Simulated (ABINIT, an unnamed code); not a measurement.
# A GW run on SrTaNO2 (Pmm2) in ABINIT, with inputs changed

Aim: change inputs of a GW run on SrTaNO2 (Pmm2) and see what moves.

Method: LDA and many-body steps on it, plane waves, in ABINIT 10.8.3.

## Step 1: The structure

Symmetry: Pmm2, No. 25, orthorhombic system. Conventional cell: a = 4.055 Å, b = 4.098 Å, c = 4.076 Å, α = 90.00°, β = 90.00°, γ = 90.00°. Sr has 4 N at 2.81 to 2.94 Å and 8 O at 2.88 to 2.89 Å nearest. Ta has 4 O at 1.98 to 2.09 Å and 2 N at 2.05 Å nearest. Nearest to N lie 2 Ta at 2.05 Å and 4 Sr at 2.81 to 2.94 Å. O has 2 Ta at 2.03 Å and 4 Sr at 2.89 Å nearest. O has 2 Ta at 1.98 to 2.09 Å and 4 Sr at 2.88 Å nearest. Farther neighbours and most contacts between anions are not listed.

The cell and positions are those that the Materials Project relaxed with its own functionals (PBE, PBE+U or r2SCAN), kept fixed. Spin-orbit coupling is left out unless a step names it.

## Step 2: Screening, 2×2×2 mesh, 64 bands, screening to 114.3 eV

This step: ABINIT 10.8.3; RPA screening on LDA, plane waves, norm-conserving pseudopotentials.

The RPA dielectric matrix is built and inverted for each q.

run.abi

```
acell 3*1.0 Angstrom
rprim 
  4.055456000000 0.000000000000 0.000000000000
  0.000000000000 4.097852000000 0.000000000000
  0.000000000000 0.000000000000 4.075672000000
ntypat 4
znucl 38 73 7 8
natom 5
typat 1 2 3 4 4
xred 
  0.000000000000 0.000000000000 0.004458000000
  0.500000000000 0.500000000000 0.511321000000
  0.500000000000 0.000000000000 0.481143000000
  0.000000000000 0.500000000000 0.504843000000
  0.500000000000 0.500000000000 0.998236000000
pp_dirpath "pseudos"
pseudos "Sr.upf, Ta.upf, N.upf, O.upf"
ecut 36
ngkpt 2 2 2
nshiftk 1
shiftk 0 0 0
kptopt 1
chksymbreak 0
istwfk *1
occopt 1
irdwfk 1
optdriver 3
nband 64
ecuteps 4.2
inclvkb 2
awtr 1
symchi 1
indata_prefix "in"
outdata_prefix "out"
tmpdata_prefix "tmp"
```

Run with:

```bash
$ OMP_NUM_THREADS=1 mpirun -n 4 abinit run.abi > log
```

The log of the run:

```text
.Version 10.8.3 of ABINIT. v10.8.2 released Aug 2026.

 Symmetries : space group Pm m 2 (# 25); Bravais oP (primitive ortho.)
[... echo of the input left out ...]
== DATASET  1 ==================================================================
-   mpi_nproc: 4, omp_nthreads: 1 (-1 if OMP is not activated)

--- !DatasetInfo
iteration_state: {dtset: 1, }
dimensions: {natom: 5, nkpt: 8, mband: 64, nsppol: 1, nspinor: 1, nspden: 1, mpw: 4732, }
cutoff_energies: {ecut:  36.0, pawecutdg:  -1.0, }
electrons: {nelect:   4.00000000E+01, charge:   0.00000000E+00, occopt:   1.00000000E+00, tsmear:   1.00000000E-02, }

 SCREENING: Calculation of the susceptibility and dielectric matrices

 Based on a program developped by R.W. Godby, V. Olevano, G. Onida, and L. Reining.
 Incorporated in ABINIT by V. Olevano, G.-M. Rignanese, and M. Torrent.
.Using double precision arithmetic ; gwpc =  8

[... cell and pseudopotentials left out ...]
--------------------------------------------------------------------------------

 ==== K-mesh for the wavefunctions ====
 Number of points in the irreducible wedge :     8
[... list of points left out ...]
 Together with  4 symmetry operations and time-reversal symmetry
 yields     8 points in the full Brillouin Zone.

 ==== Q-mesh for the screening function ====
 Number of points in the irreducible wedge :     8
[... list of points left out ...]
 Together with  4 symmetry operations and time-reversal symmetry
 yields     8 points in the full Brillouin Zone.

 setmesh: FFT mesh size selected  =    27x   27x   27
          total number of points  =        19683

 vcoul_init : cutoff-mode = AUXILIARY_FUNCTION
 q-points for optical limit:   1
     1)      0.000010    0.000020    0.000030

- screening: taking advantage of time-reversal symmetry
- Maximum band index for partially occupied states nbvw = 20
- Remaining bands to be divided among processors   nbcw = 44
- Number of bands treated by each node ~11

 Number of electrons calculated from density =   40.0000; Expected =   40.0000
 average of density, n =  0.087512
 r_s =    1.3973
 omega_plasma =   28.5358 [eV]

 calculating chi0 at frequencies [eV] :
  1    0.000000E+00    0.000000E+00
  2    0.000000E+00    2.853578E+01

--------------------------------------------------------------------------------
  q-point number  1        q = ( 0.000000, 0.000000, 0.000000) [r.l.u.]
--------------------------------------------------------------------------------
[... chi0 elements left out ...]
 For q-point:  0.000010 0.000020 0.000030
  dielectric constant =  24.3706
  dielectric constant without local fields =  27.7334

  Average fulfillment of the sum rule on Im[epsilon] for q-point    1 :     47.30  [%]
[... wings left out ...]
  q-point number  2        q = ( 0.500000, 0.000000, 0.000000) [r.l.u.]
--------------------------------------------------------------------------------
[... chi0 elements left out ...]
  Average fulfillment of the sum rule on Im[epsilon] for q-point    2 :     60.16  [%]

 [... 6 further q-points ...]
```

Wall time 13 s (4 MPI ranks of Arm Neoverse V2, shared host); peak memory 0.81 GiB; 50 s of CPU time.

This step gave:

- ε∞ with local fields, on this mesh, along the program's q direction: 24.37
- the same without local fields: 27.73
- plasma frequency: 28.54 eV
- plane waves in the screening matrix: 179

Local fields lower ε∞ by 12 %. On a Γ-centred mesh this coarse the value itself is usually too large, while a short band sum pulls it down.

## Step 3: Base

The self-energy is evaluated for the states that the input lists, and the levels follow from it, in one-shot runs by the linearised quasiparticle equation.

This step: G0W0 on LDA, plane waves, norm-conserving pseudopotentials.

run.abi: that of step 2 with these lines changed.

```diff
@@ -26,8 +26,17 @@
 irdwfk 1
-optdriver 3
+optdriver 4
 nband 64
+gwcalctyp 0
+ecutsigx 36
+symsigma 1
+nkptgw 2
+kptgw 
+  0.0000000000 0.0000000000 0.5000000000
+  0.0000000000 0.0000000000 0.0000000000
+bdgw 
+  19 22
+  19 22
 ecuteps 4.2
-inclvkb 2
-awtr 1
-symchi 1
+irdscr 1
+ppmodel 1
 indata_prefix "in"
```

The log of the run:

```text
.Version 10.8.3 of ABINIT. v10.8.2 released Aug 2026.

 Symmetries : space group Pm m 2 (# 25); Bravais oP (primitive ortho.)
[... echo of the input left out ...]
== DATASET  1 ==================================================================
-   mpi_nproc: 4, omp_nthreads: 1 (-1 if OMP is not activated)

--- !DatasetInfo
iteration_state: {dtset: 1, }
dimensions: {natom: 5, nkpt: 8, mband: 64, nsppol: 1, nspinor: 1, nspden: 1, mpw: 4732, }
cutoff_energies: {ecut:  36.0, pawecutdg:  -1.0, }
electrons: {nelect:   4.00000000E+01, charge:   0.00000000E+00, occopt:   1.00000000E+00, tsmear:   1.00000000E-02, }

 SIGMA: Calculation of the GW corrections

 Based on a program developped by R.W. Godby, V. Olevano, G. Onida, and L. Reining.
 Incorporated in ABINIT by V. Olevano, G.-M. Rignanese, and M. Torrent.
.Using double precision arithmetic ; gwpc =  8

[... cell and pseudopotentials left out ...]
--------------------------------------------------------------------------------

 ==== K-mesh for the wavefunctions ====
 Number of points in the irreducible wedge :     8
[... list of points left out ...]
 Together with  4 symmetry operations and time-reversal symmetry
 yields     8 points in the full Brillouin Zone.

 ==== Q-mesh for screening function ====
 Number of points in the irreducible wedge :     8
[... list of points left out ...]
 Together with  4 symmetry operations and time-reversal symmetry
 yields     8 points in the full Brillouin Zone.

 vcoul_init : cutoff-mode = AUXILIARY_FUNCTION
 q-points for optical limit:   1
     1)      0.000010    0.000020    0.000030
 setmesh: FFT mesh size selected  =    45x   45x   45
          total number of points  =        91125

 Number of electrons calculated from density =   40.0000; Expected =   40.0000
 average of density, n =  0.087512
 r_s =    1.3973
 omega_plasma =   28.5358 [eV]

 === KS Band Gaps ===
  >>>> For spin  1
   Minimum direct gap =   0.9024 [eV], located at k-point      :   0.0000  0.0000  0.0000
   Fundamental gap    =   0.7104 [eV], Top of valence bands at :   0.0000  0.0000  0.5000
                                       Bottom of conduction at :   0.0000  0.0000  0.0000
 SIGMA fundamental parameters:
 PLASMON POLE MODEL  1
 number of plane-waves for SigmaX                 4729
 number of plane-waves for SigmaC and W            179
 number of plane-waves for wavefunctions          4729
 number of bands                                    64
 number of independent spin polarizations            1
 number of spinorial components                      1
 number of k-points in IBZ                           8
 number of q-points in IBZ                           8
 number of symmetry operations                       4
 number of k-points in BZ                            8
 number of q-points in BZ                            8
 number of frequencies for dSigma/dE                 9
 frequency step for dSigma/dE [eV]                0.25
 number of omega for Sigma on real axis              0
 max omega for Sigma on real axis  [eV]           0.00
 zcut for avoiding poles [eV]                     0.10

 EPSILON^-1 parameters (SCR file):
 dimension of the eps^-1 matrix on file            179
 dimension of the eps^-1 matrix used               179
 number of plane-waves for wavefunctions          4729
 number of bands                                    64
 number of q-points in IBZ                           8
 number of frequencies                               2
 number of real frequencies                          1
 number of imag frequencies                          1

 matrix elements of self-energy operator (all in [eV])

 Perturbative Calculation

--- !SelfEnergy_ee
iteration_state: {dtset: 1, }
kpoint     : [   0.000,    0.000,    0.500, ]
spin       : 1
KS_gap     :    1.137
QP_gap     :    2.098
Delta_QP_KS:    0.961
data: !SigmaeeData |
     Band     E0 <VxcDFT>   SigX SigC(E0)      Z dSigC/dE  Sig(E)    E-E0       E
       19   7.064 -16.062 -19.457   4.102   0.775  -0.290 -15.514   0.548   7.611
       20   7.802 -18.075 -21.819   4.597   0.773  -0.293 -17.415   0.659   8.461
       21   8.939 -14.907  -8.894  -4.016   0.811  -0.232 -13.287   1.620  10.559
       22  11.146 -17.463 -11.069  -4.099   0.789  -0.268 -15.653   1.810  12.956

--- !SelfEnergy_ee
iteration_state: {dtset: 1, }
kpoint     : [   0.000,    0.000,    0.000, ]
spin       : 1
KS_gap     :    0.902
QP_gap     :    1.755
Delta_QP_KS:    0.853
data: !SigmaeeData |
     Band     E0 <VxcDFT>   SigX SigC(E0)      Z dSigC/dE  Sig(E)    E-E0       E
       19   7.595 -16.259 -19.414   3.933   0.774  -0.291 -15.657   0.602   8.197
       20   7.610 -17.146 -20.092   3.871   0.783  -0.277 -16.422   0.725   8.335
       21   8.513 -14.565  -8.585  -4.040   0.813  -0.230 -12.987   1.577  10.090
       22   8.638 -14.463  -8.612  -3.930   0.815  -0.228 -12.898   1.565  10.203

== END DATASET(S) ==============================================================
================================================================================

 -outvars: echo values of variables after computation  --------
           etotal      0.0000000000E+00
            nband          64
             nkpt           8
          spgroup          25
 [... the other variables as echoed above ...]

 Calculation completed.
```

Wall time 5.1 s (4 MPI ranks); peak memory 0.5 GiB.

This step gave:

- G0W0 gap on the points computed: 1.629 eV
- starting gap on the mesh: 0.7105 eV
- k of the valence top: 0, 0, 0.5
- k of the conduction bottom: 0, 0, 0
- Z at the valence top: 0.773
- Z at the conduction bottom: 0.813
- least direct G0W0 gap on the computed points: 1.755 eV

The gap on the mesh goes from 0.71 eV to 1.63 eV, a correction of +0.92 eV.

## Step 4: Scissors in G

run.abi: that of step 3 with these lines changed.

```diff
@@ -41,2 +41,3 @@
 ppmodel 1
+mbpt_sciss 1.0 eV
 indata_prefix "in"
```

The log of the run:

```text
.Version 10.8.3 of ABINIT. v10.8.2 released Aug 2026.

 Symmetries : space group Pm m 2 (# 25); Bravais oP (primitive ortho.)
[... echo of the input left out ...]
== DATASET  1 ==================================================================
-   mpi_nproc: 4, omp_nthreads: 1 (-1 if OMP is not activated)

--- !DatasetInfo
iteration_state: {dtset: 1, }
dimensions: {natom: 5, nkpt: 8, mband: 64, nsppol: 1, nspinor: 1, nspden: 1, mpw: 4732, }
cutoff_energies: {ecut:  36.0, pawecutdg:  -1.0, }
electrons: {nelect:   4.00000000E+01, charge:   0.00000000E+00, occopt:   1.00000000E+00, tsmear:   1.00000000E-02, }

 SIGMA: Calculation of the GW corrections

 Based on a program developped by R.W. Godby, V. Olevano, G. Onida, and L. Reining.
 Incorporated in ABINIT by V. Olevano, G.-M. Rignanese, and M. Torrent.
.Using double precision arithmetic ; gwpc =  8

[... cell and pseudopotentials left out ...]
--------------------------------------------------------------------------------

 ==== K-mesh for the wavefunctions ====
 Number of points in the irreducible wedge :     8
[... list of points left out ...]
 Together with  4 symmetry operations and time-reversal symmetry
 yields     8 points in the full Brillouin Zone.

 ==== Q-mesh for screening function ====
 Number of points in the irreducible wedge :     8
[... list of points left out ...]
 Together with  4 symmetry operations and time-reversal symmetry
 yields     8 points in the full Brillouin Zone.

 vcoul_init : cutoff-mode = AUXILIARY_FUNCTION
 q-points for optical limit:   1
     1)      0.000010    0.000020    0.000030
 setmesh: FFT mesh size selected  =    45x   45x   45
          total number of points  =        91125

 Number of electrons calculated from density =   40.0000; Expected =   40.0000
[...]
max omega for Sigma on real axis  [eV]           0.00
 zcut for avoiding poles [eV]                     0.10
 scissor energy [eV]                              1.00

 EPSILON^-1 parameters (SCR file):
 dimension of the eps^-1 matrix on file            179
 dimension of the eps^-1 matrix used               179
 number of plane-waves for wavefunctions          4729
 number of bands                                    64
 number of q-points in IBZ                           8
 number of frequencies                               2
 number of real frequencies                          1
 number of imag frequencies                          1

 matrix elements of self-energy operator (all in [eV])

 Perturbative Calculation

--- !SelfEnergy_ee
iteration_state: {dtset: 1, }
kpoint     : [   0.000,    0.000,    0.500, ]
spin       : 1
KS_gap     :    1.137
QP_gap     :    2.224
Delta_QP_KS:    1.088
data: !SigmaeeData |
     Band     E0 <VxcDFT>   SigX SigC(E0)      Z dSigC/dE  Sig(E)    E-E0       E
       19   7.064 -16.062 -19.457   4.151   0.777  -0.288 -15.475   0.587   7.650
       20   7.802 -18.075 -21.819   4.642   0.775  -0.291 -17.379   0.696   8.498
       21   8.939 -14.907  -8.894  -4.049   0.813  -0.230 -13.123   1.783  10.722
[...]
--- !SelfEnergy_ee
iteration_state: {dtset: 1, }
kpoint     : [   0.000,    0.000,    0.000, ]
spin       : 1
KS_gap     :    0.902
QP_gap     :    1.877
Delta_QP_KS:    0.975
data: !SigmaeeData |
     Band     E0 <VxcDFT>   SigX SigC(E0)      Z dSigC/dE  Sig(E)    E-E0       E
[...]
21   8.513 -14.565  -8.585  -4.071   0.814  -0.228 -12.825   1.740  10.253
       22   8.638 -14.463  -8.612  -3.963   0.816  -0.225 -12.738   1.725  10.363

== END DATASET(S) ==============================================================
================================================================================

 -outvars: echo values of variables after computation  --------
           etotal      0.0000000000E+00
            nband          64
             nkpt           8
          spgroup          25
 [... the other variables as echoed above ...]

 Calculation completed.
```

The job ended after 5.2 s (4 MPI ranks; peak memory 0.29 GiB).

Numbers from this step:

- G0W0 gap on the points computed: 1.755 eV
- starting gap on the mesh: 0.7105 eV
- k of the valence top: 0, 0, 0.5
- k of the conduction bottom: 0, 0, 0
- Z at the valence top: 0.775
- Z at the conduction bottom: 0.814
- least direct G0W0 gap on the computed points: 1.878 eV

## Step 5: Screening cutoff above the file's

run.abi: that of step 4 with these lines changed.

```diff
@@ -38,6 +38,5 @@
   19 22
-ecuteps 4.2
+ecuteps 16.8
 irdscr 1
 ppmodel 1
-mbpt_sciss 1.0 eV
 indata_prefix "in"
```

The log of the run:

```text
.Version 10.8.3 of ABINIT. v10.8.2 released Aug 2026.

 Symmetries : space group Pm m 2 (# 25); Bravais oP (primitive ortho.)
[... echo of the input left out ...]
== DATASET  1 ==================================================================
-   mpi_nproc: 4, omp_nthreads: 1 (-1 if OMP is not activated)

--- !DatasetInfo
iteration_state: {dtset: 1, }
dimensions: {natom: 5, nkpt: 8, mband: 64, nsppol: 1, nspinor: 1, nspden: 1, mpw: 4732, }
cutoff_energies: {ecut:  36.0, pawecutdg:  -1.0, }
electrons: {nelect:   4.00000000E+01, charge:   0.00000000E+00, occopt:   1.00000000E+00, tsmear:   1.00000000E-02, }

 SIGMA: Calculation of the GW corrections

 Based on a program developped by R.W. Godby, V. Olevano, G. Onida, and L. Reining.
 Incorporated in ABINIT by V. Olevano, G.-M. Rignanese, and M. Torrent.
.Using double precision arithmetic ; gwpc =  8

[... cell and pseudopotentials left out ...]
--------------------------------------------------------------------------------

 ==== K-mesh for the wavefunctions ====
 Number of points in the irreducible wedge :     8
[... list of points left out ...]
 Together with  4 symmetry operations and time-reversal symmetry
 yields     8 points in the full Brillouin Zone.

 ==== Q-mesh for screening function ====
 Number of points in the irreducible wedge :     8
[... list of points left out ...]
 Together with  4 symmetry operations and time-reversal symmetry
 yields     8 points in the full Brillouin Zone.

 vcoul_init : cutoff-mode = AUXILIARY_FUNCTION
 q-points for optical limit:   1
     1)      0.000010    0.000020    0.000030
 setmesh: FFT mesh size selected  =    45x   45x   45
          total number of points  =        91125

 Number of electrons calculated from density =   40.0000; Expected =   40.0000
[...]
number of omega for Sigma on real axis              0
 max omega for Sigma on real axis  [eV]           0.00
 zcut for avoiding poles [eV]                     0.10

 EPSILON^-1 parameters (SCR file):
 dimension of the eps^-1 matrix on file            179
 dimension of the eps^-1 matrix used               179
 number of plane-waves for wavefunctions          4729
 number of bands                                    64
 number of q-points in IBZ                           8
 number of frequencies                               2
 number of real frequencies                          1
 number of imag frequencies                          1

 matrix elements of self-energy operator (all in [eV])

 Perturbative Calculation

--- !SelfEnergy_ee
iteration_state: {dtset: 1, }
kpoint     : [   0.000,    0.000,    0.500, ]
spin       : 1
KS_gap     :    1.137
QP_gap     :    2.098
Delta_QP_KS:    0.961
data: !SigmaeeData |
     Band     E0 <VxcDFT>   SigX SigC(E0)      Z dSigC/dE  Sig(E)    E-E0       E
       19   7.064 -16.062 -19.457   4.102   0.775  -0.290 -15.514   0.548   7.611
       20   7.802 -18.075 -21.819   4.597   0.773  -0.293 -17.415   0.659   8.461
       21   8.939 -14.907  -8.894  -4.016   0.811  -0.232 -13.287   1.620  10.559
[...]
--- !SelfEnergy_ee
iteration_state: {dtset: 1, }
kpoint     : [   0.000,    0.000,    0.000, ]
spin       : 1
KS_gap     :    0.902
QP_gap     :    1.755
Delta_QP_KS:    0.853
data: !SigmaeeData |
     Band     E0 <VxcDFT>   SigX SigC(E0)      Z dSigC/dE  Sig(E)    E-E0       E
[...]
21   8.513 -14.565  -8.585  -4.040   0.813  -0.230 -12.987   1.577  10.090
       22   8.638 -14.463  -8.612  -3.930   0.815  -0.228 -12.898   1.565  10.203

== END DATASET(S) ==============================================================
================================================================================

 -outvars: echo values of variables after computation  --------
           etotal      0.0000000000E+00
            nband          64
             nkpt           8
          spgroup          25
 [... the other variables as echoed above ...]

 Calculation completed.
```

Elapsed: 5.2 s, on 4 MPI ranks; peak memory 0.31 GiB; 21 s of CPU time.

The run ended normally, though the input holds a fault or crude settings.

The fault put into this input: screening cutoff above the file's. It printed a gap of 1.63 eV, the value of the sound run: the program fell back on what its files hold, so an unchanged gap is no proof of convergence.

## Step 6: Side by side

Times are wall times on 4 MPI ranks of Arm Neoverse V2, shared host, good to a factor of about two. A run's time includes the screening step that it read.

| run | mesh | bands | screening cutoff (eV) | DFT gap (eV) | gap on the mesh (eV) | direct (eV) | ε∞ used | time |
| --- | --- | --- | --- | --- | --- | --- | --- | --- |
| base | 2×2×2 | 64 | 114.3 | 0.710 | 1.629 | 1.755 | 24.37 | 18 s |
| scissors in G | 2×2×2 | 64 | 114.3 | 0.710 | 1.755 | 1.878 | 24.37 | 18 s |

## Step 7: What came out

```
base          : 1.629 eV
scissors in G : 1.755 eV
known limits  : not at the basis limit; no spin-orbit coupling; coarse k mesh
```

Scissors in G: +0.126 eV against base (keys changed: mbpt_sciss). Bands and cutoff are finite, so the gap is not at the basis limit. The miss can reach some tenths of an eV and take either sign; the mesh is an error of its own. In the G0W0 runs levels were corrected at 2 k points alone, so a gap called «on the mesh» is the least over those, and an edge elsewhere would be missed. The 2×2×2 mesh is coarse for this cell, which bears on the long-range parts of exchange and screening. The many-body steps are scalar-relativistic: spin-orbit coupling is not in them.

[Paths, hosts, dates, memory and timing lines, banners, echoed tables and standing remarks are left out of the program output.]

[Logs are printed without paths, hosts, clocks, repeated set-up lines and the standing remarks that a program may print on its own settings, such as how far it seeks lower states.]

[Runs of the session that timed out or met a known fault of the program may be left out.]

[Hosts, paths, dates, database ids (printed as entryN), source tags and the programs' standing remarks are cut or masked in the printed files.]

[G0W0 gaps are taken among the corrected bands and points alone; a level outside them can change the order at an edge.]

[Where the unnamed code stands beside ABINIT at settings called matched, ABINIT's density can come from a denser mesh and the files from another edition; pairs whose starting gaps differed by over 0.03 eV were left out, so agreement reads better than it is.]
